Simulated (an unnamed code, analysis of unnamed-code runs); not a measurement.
# GaN (F-43m): V_N, q = +1

Aim: the structure, spin and electronic states of V_N in GaN (F-43m) with charge +1. The model is a cell of 54 host atoms with 1 N taken out.

Program: the unnamed code. Level of theory: plane-wave PAW DFT, PBE; relaxation and single points of a defect supercell at fixed charge in a uniform background. Results are calculated unless marked as measured.

## (1) The starting structure

The cell holds 53 atoms: 27 Ga and 26 N. Cell: a = 9.650 Å, b = 9.650 Å, c = 9.650 Å, α = 60.0°, β = 60.0°, γ = 60.0°. It derives from GaN (space group F-43m). Nearest the centre at fractional (0.417, 0.417, 0.417): Ga32 at 1.97 Å, Ga44 at 1.97 Å, Ga28 at 1.97 Å, Ga27 at 1.97 Å, N45 at 3.22 Å, N33 at 3.22 Å, N39 at 3.22 Å, N43 at 3.22 Å. The cell carries charge +1.

As a file:

```xyz
53
Lattice="0.0000 6.8233 6.8233 6.8233 0.0000 6.8233 6.8233 6.8233 0.0000" Properties=species:S:1:pos:R:3 pbc="T T T"
Ga    0.0000    0.0000    0.0000
N     1.1372    1.1372    1.1372
Ga    2.2744    2.2744    0.0000
N     3.4116    3.4116    1.1372
Ga    4.5488    4.5488    0.0000
N     5.6861    5.6861    1.1372
Ga    2.2744    0.0000    2.2744
N     3.4116    1.1372    3.4116
Ga    4.5488    2.2744    2.2744
N     5.6861    3.4116    3.4116
Ga    6.8233    4.5488    2.2744
N     7.9605    5.6861    3.4116
Ga    4.5488    0.0000    4.5488
N     5.6861    1.1372    5.6861
Ga    6.8233    2.2744    4.5488
N     7.9605    3.4116    5.6861
Ga    9.0977    4.5488    4.5488
N    10.2349    5.6861    5.6861
Ga    0.0000    2.2744    2.2744
N     1.1372    3.4116    3.4116
Ga    2.2744    4.5488    2.2744
N     3.4116    5.6861    3.4116
Ga    4.5488    6.8233    2.2744
N     5.6861    7.9605    3.4116
Ga    2.2744    2.2744    4.5488
N     3.4116    3.4116    5.6861
Ga    4.5488    4.5488    4.5488
Ga    6.8233    6.8233    4.5488
N     7.9605    7.9605    5.6861
Ga    4.5488    2.2744    6.8233
N     5.6861    3.4116    7.9605
Ga    6.8233    4.5488    6.8233
N     7.9605    5.6861    7.9605
Ga    9.0977    6.8233    6.8233
N    10.2349    7.9605    7.9605
Ga    0.0000    4.5488    4.5488
N     1.1372    5.6861    5.6861
Ga    2.2744    6.8233    4.5488
N     3.4116    7.9605    5.6861
Ga    4.5488    9.0977    4.5488
N     5.6861   10.2349    5.6861
Ga    2.2744    4.5488    6.8233
N     3.4116    5.6861    7.9605
Ga    4.5488    6.8233    6.8233
N     5.6861    7.9605    7.9605
Ga    6.8233    9.0977    6.8233
N     7.9605   10.2349    7.9605
Ga    4.5488    4.5488    9.0977
N     5.6861    5.6861   10.2349
Ga    6.8233    6.8233    9.0977
N     7.9605    7.9605   10.2349
Ga    9.0977    9.0977    9.0977
N    10.2349   10.2349   10.2349
```

Known beforehand: the electronic dielectric constant, 6.00, and the static one, 10.56, computed on the host (DFPT, PBEsol, on the r2SCAN cell), and a cell off the functional's own equilibrium shifts the ionic part.

The cell's shortest repeat is 9.6 Å.

## (2) Relaxation, PBE

Each atom starts 0.05 Å or so off its site in a random direction: a symmetric start keeps its symmetry, and would miss off-centre moves and Jahn–Teller distortions. Forces are taken at the zone centre alone. The cell holds 1 electron fewer than the neutral one, with a uniform background that keeps it neutral on the whole.

File qp1.relax_smeared/input.yaml:

```yaml
crystal:
  lattice:
    - [0.0, 6.82326035, 6.82326035]
    - [6.82326035, 0.0, 6.82326035]
    - [6.82326035, 6.82326035, 0.0]
  atoms:
    - { symbol: Ga, position: [0.0, 0.0, 0.0] }
    - { symbol: "N", position: [0.08333333, 0.08333333, 0.08333333] }
    - { symbol: Ga, position: [0.0, 0.0, 0.33333333] }
    - { symbol: "N", position: [0.08333333, 0.08333333, 0.41666667] }
    - { symbol: Ga, position: [0.0, 0.0, 0.66666667] }
    - { symbol: "N", position: [0.08333333, 0.08333333, 0.75] }
    - { symbol: Ga, position: [0.0, 0.33333333, 0.0] }
    - { symbol: "N", position: [0.08333333, 0.41666667, 0.08333333] }
    - { symbol: Ga, position: [0.0, 0.33333333, 0.33333333] }
    - { symbol: "N", position: [0.08333333, 0.41666667, 0.41666667] }
    - { symbol: Ga, position: [0.0, 0.33333333, 0.66666667] }
    - { symbol: "N", position: [0.08333333, 0.41666667, 0.75] }
    - { symbol: Ga, position: [0.0, 0.66666667, 0.0] }
    - { symbol: "N", position: [0.08333333, 0.75, 0.08333333] }
    - { symbol: Ga, position: [0.0, 0.66666667, 0.33333333] }
    - { symbol: "N", position: [0.08333333, 0.75, 0.41666667] }
    - { symbol: Ga, position: [0.0, 0.66666667, 0.66666667] }
    - { symbol: "N", position: [0.08333333, 0.75, 0.75] }
    - { symbol: Ga, position: [0.33333333, 0.0, 0.0] }
    - { symbol: "N", position: [0.41666667, 0.08333333, 0.08333333] }
    - { symbol: Ga, position: [0.33333333, 0.0, 0.33333333] }
    - { symbol: "N", position: [0.41666667, 0.08333333, 0.41666667] }
    - { symbol: Ga, position: [0.33333333, 0.0, 0.66666667] }
    - { symbol: "N", position: [0.41666667, 0.08333333, 0.75] }
    - { symbol: Ga, position: [0.33333333, 0.33333333, 0.0] }
    - { symbol: "N", position: [0.41666667, 0.41666667, 0.08333333] }
    - { symbol: Ga, position: [0.33333333, 0.33333333, 0.33333333] }
    - { symbol: Ga, position: [0.33333333, 0.33333333, 0.66666667] }
    - { symbol: "N", position: [0.41666667, 0.41666667, 0.75] }
    - { symbol: Ga, position: [0.33333333, 0.66666667, 0.0] }
    - { symbol: "N", position: [0.41666667, 0.75, 0.08333333] }
    - { symbol: Ga, position: [0.33333333, 0.66666667, 0.33333333] }
    - { symbol: "N", position: [0.41666667, 0.75, 0.41666667] }
    - { symbol: Ga, position: [0.33333333, 0.66666667, 0.66666667] }
    - { symbol: "N", position: [0.41666667, 0.75, 0.75] }
    - { symbol: Ga, position: [0.66666667, 0.0, 0.0] }
    - { symbol: "N", position: [0.75, 0.08333333, 0.08333333] }
    - { symbol: Ga, position: [0.66666667, 0.0, 0.33333333] }
    - { symbol: "N", position: [0.75, 0.08333333, 0.41666667] }
    - { symbol: Ga, position: [0.66666667, 0.0, 0.66666667] }
    - { symbol: "N", position: [0.75, 0.08333333, 0.75] }
    - { symbol: Ga, position: [0.66666667, 0.33333333, 0.0] }
    - { symbol: "N", position: [0.75, 0.41666667, 0.08333333] }
    - { symbol: Ga, position: [0.66666667, 0.33333333, 0.33333333] }
    - { symbol: "N", position: [0.75, 0.41666667, 0.41666667] }
    - { symbol: Ga, position: [0.66666667, 0.33333333, 0.66666667] }
    - { symbol: "N", position: [0.75, 0.41666667, 0.75] }
    - { symbol: Ga, position: [0.66666667, 0.66666667, 0.0] }
    - { symbol: "N", position: [0.75, 0.75, 0.08333333] }
    - { symbol: Ga, position: [0.66666667, 0.66666667, 0.33333333] }
    - { symbol: "N", position: [0.75, 0.75, 0.41666667] }
    - { symbol: Ga, position: [0.66666667, 0.66666667, 0.66666667] }
    - { symbol: "N", position: [0.75, 0.75, 0.75] }
  host:
    repeats: [3, 3, 3]
    atoms:
      - { symbol: Ga, position: [0.0, 0.0, 0.0] }
      - { symbol: "N", position: [0.25, 0.25, 0.25] }
total_charge: 1
basis:
  ecutwfc: 420
  xc_grid: 2
hamiltonian:
  xc: pbe
  pseudopotentials: { kind: paw, paw: { folder: soft_1 } }
kpoints:
  mp_grid: { grid: [1, 1, 1] }
scf:
  occupations: { method: fermi_dirac, width: 0.01 }
  max_iter: 60
output:
  forces: true
  charged_corrections:
    epsilon: 6.0
    static_epsilon: 10.56
    defect_position: [0.416667, 0.416667, 0.416667]
relax:
  f_tol: 0.01
  max_steps: 80
  random_displacement: { amplitude: 0.05, seed: 998 }
checkpoint:
  write: "../qp1.relax_smeared.run"
  compress: false
  write_wavefunctions: true
  write_every: 100000
```

On the command line:

```
dft run input.yaml --threads 4 --pin off --max-ram 11304MiB --backend cpu --events-out ev --progress --plain --runs-dir out
```

Numbers of over 12 decimals in the logs are rounded to 6 here.

What it wrote:

```text
[... repeated set-up lines and file paths are left out, and long positions are rounded to six places ...]
Engine: dft, aarch64-unknown-linux-gnu
Pseudopotentials: kind: paw
Pseudopotential: Ga, paw, valence charge 13, recommended cutoff 420 eV (normal), soft_1/Ga.paw
Pseudopotential: N, paw, valence charge 5, recommended cutoff 420 eV (normal), soft_1/N.paw
Functional definition: PBE
  parameter kappa = 0.804
  parameter beta = 0.066725
  exchange = pbe_x(kappa = kappa, mu = beta*pi^2/3)
  correlation = pbe_c(beta = beta)
Crystal: 53 atoms, lattice volume = 635.339 Å³
Basis set: ecut = 420 eV, 12387 PW (Γ), exchange–correlation on 144×144×144 points (8 copies of the dense FFT grid, shifted against one another)
Bands: 293, of which v1, the nominal top of the filled ones, is band 240 counted from 1 (239 counted from 0)
Symmetry: 1 space group operations
k-points: 1
Non-local potential: Ga, projectors of the file, l = 0: 2, l = 1: 2, l = 2: 3, l = 3: 1
Non-local potential: N, projectors of the file, l = 0: 2, l = 1: 2, l = 2: 1
PAW form: soft (Blöchl's): semilocal exchange-correlation on the pseudo side does not see the compensation charge
PAW one-centre angular grid: Ga, 590 points (default); XC on 64 Gauss nodes
PAW one-centre angular grid: N, 110 points (default); XC on 64 Gauss nodes
Initial density: superposition of atomic densities (chi_scale 0.1, normalization cell, long waves kept (reshape's long-wave potential 0.22 eV rms))
Initial wavefunctions: pseudopotential atomic-orbital guess
Functional: x = pbe(κ = 0.804, μ = 0.219515), c = pbe(β = 0.066725)
SCF iter   1: F=—  HF=-112171.135808 eV  |F-HF|=—  |Δ(HF+E_count)|=         —  Δρ=1.16e-1  dr2=7.28e1  ethr=3.10e-3  ⟨swp⟩=5.0  Hψ=961  notcnv=0  defer=1
preconditioner: auto → Resta (q_TF=auto, 2.604 Å⁻¹)  ε∞=4.8  [insulator: Δε(μ)=2.846 eV  Ē_g=16.540 eV  σ=0.010 eV  W_gap=1.00  n_scr=168 (ndim 8)  ℏωp=32.3 eV  f_vac=0.000  D(μ)=0.00/eV (n_scr^D=0)  ε∞_Penn≈4.8]
SCF iter   2: F=—  HF=-112154.330280 eV  |F-HF|=—  |Δ(HF+E_count)|=    1.68e1  Δρ=5.37e-2  dr2=1.47e1  ethr=3.10e-3  ⟨swp⟩=2.0  Hψ=580  notcnv=0  defer=49
SCF iter   3: F=—  HF=-112150.571272 eV  |F-HF|=—  |Δ(HF+E_count)|=    3.76e0  Δρ=1.31e-2  dr2=8.07e-1  ethr=3.06e-3  ⟨swp⟩=2.0  Hψ=327  notcnv=0  defer=49
SCF iter   4: F=—  HF=-112150.525061 eV  |F-HF|=—  |Δ(HF+E_count)|=   4.62e-2  Δρ=5.66e-3  dr2=1.32e-1  ethr=1.68e-4  ⟨swp⟩=2.0  Hψ=580  notcnv=0  defer=49
SCF iter   5: F=—  HF=-112150.478260 eV  |F-HF|=—  |Δ(HF+E_count)|=   4.68e-2  Δρ=2.02e-3  dr2=2.20e-2  ethr=2.75e-5  ⟨swp⟩=2.0  Hψ=488  notcnv=0  defer=49
SCF iter   6: F=—  HF=-112150.498345 eV  |F-HF|=—  |Δ(HF+E_count)|=   2.01e-2  Δρ=2.93e-4  dr2=3.92e-4  ethr=4.59e-6  ⟨swp⟩=2.0  Hψ=488  notcnv=0  defer=49
SCF iter   7: F=—  HF=-112150.499372 eV  |F-HF|=—  |Δ(HF+E_count)|=   1.03e-3  Δρ=9.63e-5  dr2=3.93e-5  ethr=8.16e-8  ⟨swp⟩=2.0  Hψ=468  notcnv=0  defer=49
SCF iter   8: F=—  HF=-112150.499387 eV  |F-HF|=—  |Δ(HF+E_count)|=   1.41e-5  Δρ=4.93e-5  dr2=1.04e-5  ethr=8.18e-9  ⟨swp⟩=2.0  Hψ=484  notcnv=0  defer=49
SCF iter   9: F=-112150.499383 eV  HF=-112150.499384 eV  |F-HF|=8.46e-7  |Δ(HF+E_count)|=   2.72e-6  Δρ=1.60e-5  dr2=1.18e-6  ethr=5.21e-10  ⟨swp⟩=3.0  Hψ=1231  notcnv=0
SCF 1 converged in 9 iterations: F = -112150.499383 eV  dr2 = 1.18e-6
  greatest PAW one-centre occupation: 0.995 electrons in one spin orbital (limit 2), on the Ga atom at site 6 (counted from 0), in its partial waves of l = 2
relax step   1: F+E_penalty+E_count = -112150.49938294 eV  Δ(F+E_penalty+E_count) = +0.000e0 eV  max|allowed force component| = 1.545e0 eV/Å  Δτ_max = 0.0000 Å  (9 SCF iters, dr2 threshold 2.50e-6 eV, accepted)
[... the SCF cycles and remarks between the steps are left out from here to the last step ...]
relax step   2: F+E_penalty+E_count = -112151.27343182 eV  Δ(F+E_penalty+E_count) = -7.740e-1 eV  max|allowed force component| = 8.356e-1 eV/Å  Δτ_max = 0.0798 Å  (6 SCF iters, dr2 threshold 1.00e-4 eV, accepted)
relax step   3: F+E_penalty+E_count = -112151.61454690 eV  Δ(F+E_penalty+E_count) = -3.411e-1 eV  max|allowed force component| = 2.322e-2 eV/Å  Δτ_max = 0.0452 Å  (6 SCF iters, dr2 threshold 4.36e-5 eV, accepted)
relax step   4: F+E_penalty+E_count = -112151.61454744 eV  Δ(F+E_penalty+E_count) = -5.400e-7 eV  max|allowed force component| = 2.341e-2 eV/Å  Δτ_max = 0.0000 Å  (6 SCF iters, accepted)
SCF iter   1: F=—  HF=-112151.614802 eV  |F-HF|=—  |Δ(HF+E_count)|=         —  Δρ=5.82e-4  dr2=8.10e-4  ethr=2.11e-6  ⟨swp⟩=5.0  Hψ=816  notcnv=0  defer=49
SCF iter   2: F=—  HF=-112151.614611 eV  |F-HF|=—  |Δ(HF+E_count)|=   1.91e-4  Δρ=2.86e-4  dr2=2.03e-4  ethr=1.69e-7  ⟨swp⟩=2.0  Hψ=354  notcnv=0  defer=49
SCF iter   3: F=—  HF=-112151.614593 eV  |F-HF|=—  |Δ(HF+E_count)|=   1.83e-5  Δρ=2.77e-5  dr2=5.06e-6  ethr=4.22e-8  ⟨swp⟩=2.0  Hψ=472  notcnv=0  defer=49
SCF iter   4: F=—  HF=-112151.615034 eV  |F-HF|=—  |Δ(HF+E_count)|=   4.41e-4  Δρ=1.42e-5  dr2=8.40e-7  ethr=1.05e-9  ⟨swp⟩=2.0  Hψ=484  notcnv=0  defer=49
SCF iter   5: F=—  HF=-112151.615033 eV  |F-HF|=—  |Δ(HF+E_count)|=   9.57e-7  Δρ=3.40e-6  dr2=1.12e-7  ethr=1.75e-10  ⟨swp⟩=2.0  Hψ=484  notcnv=0  defer=49
SCF iter   6: F=-112151.615033 eV  HF=-112151.615033 eV  |F-HF|=1.19e-9  |Δ(HF+E_count)|=   3.78e-8  Δρ=1.08e-6  dr2=1.27e-8  ethr=2.08e-11  ⟨swp⟩=4.0  Hψ=975  notcnv=0
SCF 5 converged in 6 iterations: F = -112151.615033 eV  dr2 = 1.27e-8
relax step   5: F+E_penalty+E_count = -112151.61503295 eV  Δ(F+E_penalty+E_count) = -4.855e-4 eV  max|allowed force component| = 2.001e-3 eV/Å  Δτ_max = 0.0064 Å  (6 SCF iters, accepted)
NSCF: frozen V_eff on 1 k-points
the band table was solved once a step of the walk had ended and its energy, with any forces and stress, was formed, with the checks that follow a solve (1088 applications of the Hamiltonian). They found nothing against the state; [...]
SCF converged after 6 iterations
Free energy (F): -112151.615033 eV
Harris-Foulkes:  -112151.615033 eV  (|F-HF|=1.19e-9)
Internal energy: -112151.615033 eV  (E = F + TS)
E sigma→0 (E₀):  -112151.615033 eV
Fermi energy:    10.147759 eV
--- Per-component energies (eV) ---
  E_band       = -393.831532
  E_kinetic    = 6346.629780
  E_local      = -39107.305961  (includes V_loc(G=0)·N_el)
  E_nonlocal   = -1514.874015
  E_hartree    = 24537.854162
  E_xc         = -3219.142328
  E_vxc        = -3428.534190  (∫ρ·V_xc dr)
  E_paw        = -57241.716286  (= ΣΔE_a)
  E_vpaw       = -11765.476630  (= ΣTr[D̂ρ^β])
  E_aug_tail   = 0.019462  (compensation charges beyond the density's cutoff)
  E_ewald      = -41953.079846
  E_smearing   = -0.000000  (= −TS)
  E_closure    = -0.000000  (closes the sum)
  E_deformation_potential = 17.316984  (in the stress; not in F)
  Σ components = -112151.615033   (vs F -112151.615033, Δ=0.00e0)
--- Forces (eV/Å), atoms counted from 1 ---
  atom   1  Ga     0.00052307     0.00036039     0.00005477
  atom   2  N     -0.00021101     0.00006970    -0.00008055
  [... 9 atoms left out ...]
  atom  12  N      0.00004131    -0.00094881    -0.00050526
  [... 3 atoms left out ...]
  atom  16  N     -0.00107855     0.00064806    -0.00060483
  [... 7 atoms left out ...]
  atom  24  N      0.00064381    -0.00066764     0.00046910
  [... 2 atoms left out ...]
  atom  27  Ga    -0.00180105     0.00002513    -0.00016432
  atom  28  Ga     0.00050477     0.00060793     0.00111175
  [... 2 atoms left out ...]
  atom  31  N      0.00024606     0.00014467    -0.00000129
  atom  32  Ga    -0.00068203    -0.00028208     0.00118217
  [... 6 atoms left out ...]
  atom  39  N     -0.00046241    -0.00015754     0.00022710
  [... 3 atoms left out ...]
  atom  43  N     -0.00056296     0.00031279    -0.00016507
  atom  44  Ga     0.00200060    -0.00017732    -0.00151667
  [... 9 atoms left out ...]
  max |Σ_I F_I| component: 1.04e-5 eV/Å
--- Charged-cell corrections in eV (Makov–Payne, q = +1.000 e, ε = 10.560) ---
  F (periodic)     = -112151.615033  (uncorrected; the corrections below are reported, never added to it)
  E_corr1          = +0.229067  (monopole, q²α_M/2εL)
  F Makov-Payne    = -112151.385966  (F + E_corr1; no measured alignment; for a localised charge, not one spread in a band: unchecked)
  no potential alignment in this run, which stands beside a crystal: run the host's input off dft write-host-input, and read the two finished runs by dft place-levels (neither reads a slab, a wire or a sheet, whose cell leaves a vacuum)
--- Band table (eV) ---
  k-point 0: bands = ["-6.4818", "-5.9164", "-5.9163", "-5.9162", [... 285 left out ...] "17.7062", "17.7063", "17.7063", "18.5372"]
--- Relaxed structure (5 steps of the walk, 5 accepted, 0 SCFs on fresh bases) ---
  F+E_penalty+E_count = -112151.61503295 eV   max|allowed force component| = 2.001e-3 eV/Å
  atoms:
    - { symbol: Ga, position: [0.000107, 0.000468, -0.001392] }
    - { symbol: N, position: [0.083554, 0.083916, 0.082054] }
    [... 9 atoms left out ...]
    - { symbol: N, position: [0.084338, 0.417542, 0.747502] }
    [... 3 atoms left out ...]
    - { symbol: N, position: [0.084323, 0.749375, 0.415681] }
    [... 7 atoms left out ...]
    - { symbol: N, position: [0.417200, 0.084664, 0.747508] }
    [... 2 atoms left out ...]
    - { symbol: Ga, position: [0.331789, 0.332178, 0.330301] }
    - { symbol: Ga, position: [0.331797, 0.332133, 0.670832] }
    [... 2 atoms left out ...]
    - { symbol: N, position: [0.417188, 0.749360, 0.082819] }
    - { symbol: Ga, position: [0.331791, 0.672676, 0.330294] }
    [... 6 atoms left out ...]
    - { symbol: N, position: [0.749017, 0.084673, 0.415697] }
    [... 3 atoms left out ...]
    - { symbol: N, position: [0.749010, 0.417552, 0.082813] }
    - { symbol: Ga, position: [0.672417, 0.332126, 0.330258] }
    [... 9 atoms left out ...]
```

It took 26 s on 4 threads of Arm Neoverse V1, shared host; peak memory 0.98 GiB.

Step by step:

```csv
step,energy less that of the first step (eV),largest force component (eV/Å)
1,0.0000,1.5453
2,-0.7740,0.8356
3,-1.1152,0.0232
4,-1.1152,0.0234
5,-1.1156,0.0020
```

The atoms that moved most (Å, from the sites as typed, ahead of the random displacement, the mean shift of all atoms taken out):

```csv
atom,dx,dy,dz,length
Ga44,-0.025,0.025,0.025,0.043
Ga28,0.024,0.025,-0.025,0.043
Ga32,0.025,-0.025,0.024,0.042
Ga27,-0.024,-0.025,-0.024,0.042
Ga40,0.002,0.012,0.002,0.012
Ga46,-0.002,0.012,-0.002,0.012
Ga50,-0.002,-0.002,0.012,0.012
Ga30,0.002,-0.012,-0.002,0.012
```

The largest force component ends at 0.0020 eV/Å, within the tolerance of 0.01 eV/Å. The energy fell by 1.12 eV, counted from the randomly displaced start.

The atoms nearest to the centre after the run:

| atom | distance (Å) |
| --- | --- |
| Ga28 | 2.003 |
| Ga27 | 2.015 |
| Ga44 | 2.015 |
| Ga32 | 2.017 |
| N24 | 3.198 |
| N29 | 3.199 |
| N12 | 3.200 |
| N39 | 3.205 |
| N22 | 3.206 |
| N45 | 3.207 |
| N10 | 3.208 |
| N33 | 3.208 |
| N16 | 3.209 |
| N43 | 3.214 |
| N26 | 3.215 |
| N31 | 3.216 |

(Continued in part 2 of 2.)

[Logs are printed without paths, hosts, clocks, repeated set-up lines and the standing remarks that a program may print on its own settings, such as how far it seeks lower states.]

[Hosts, paths, dates, database ids (printed as entryN), source tags and the programs' standing remarks are cut or masked in the printed files.]

[A defect's name tells the site on which it was built; relaxed atoms can leave that site.]

[For some hosts the program warned that the k-mesh of the response run may be too coarse for force constants and the static dielectric constant; such warnings are not shown here.]
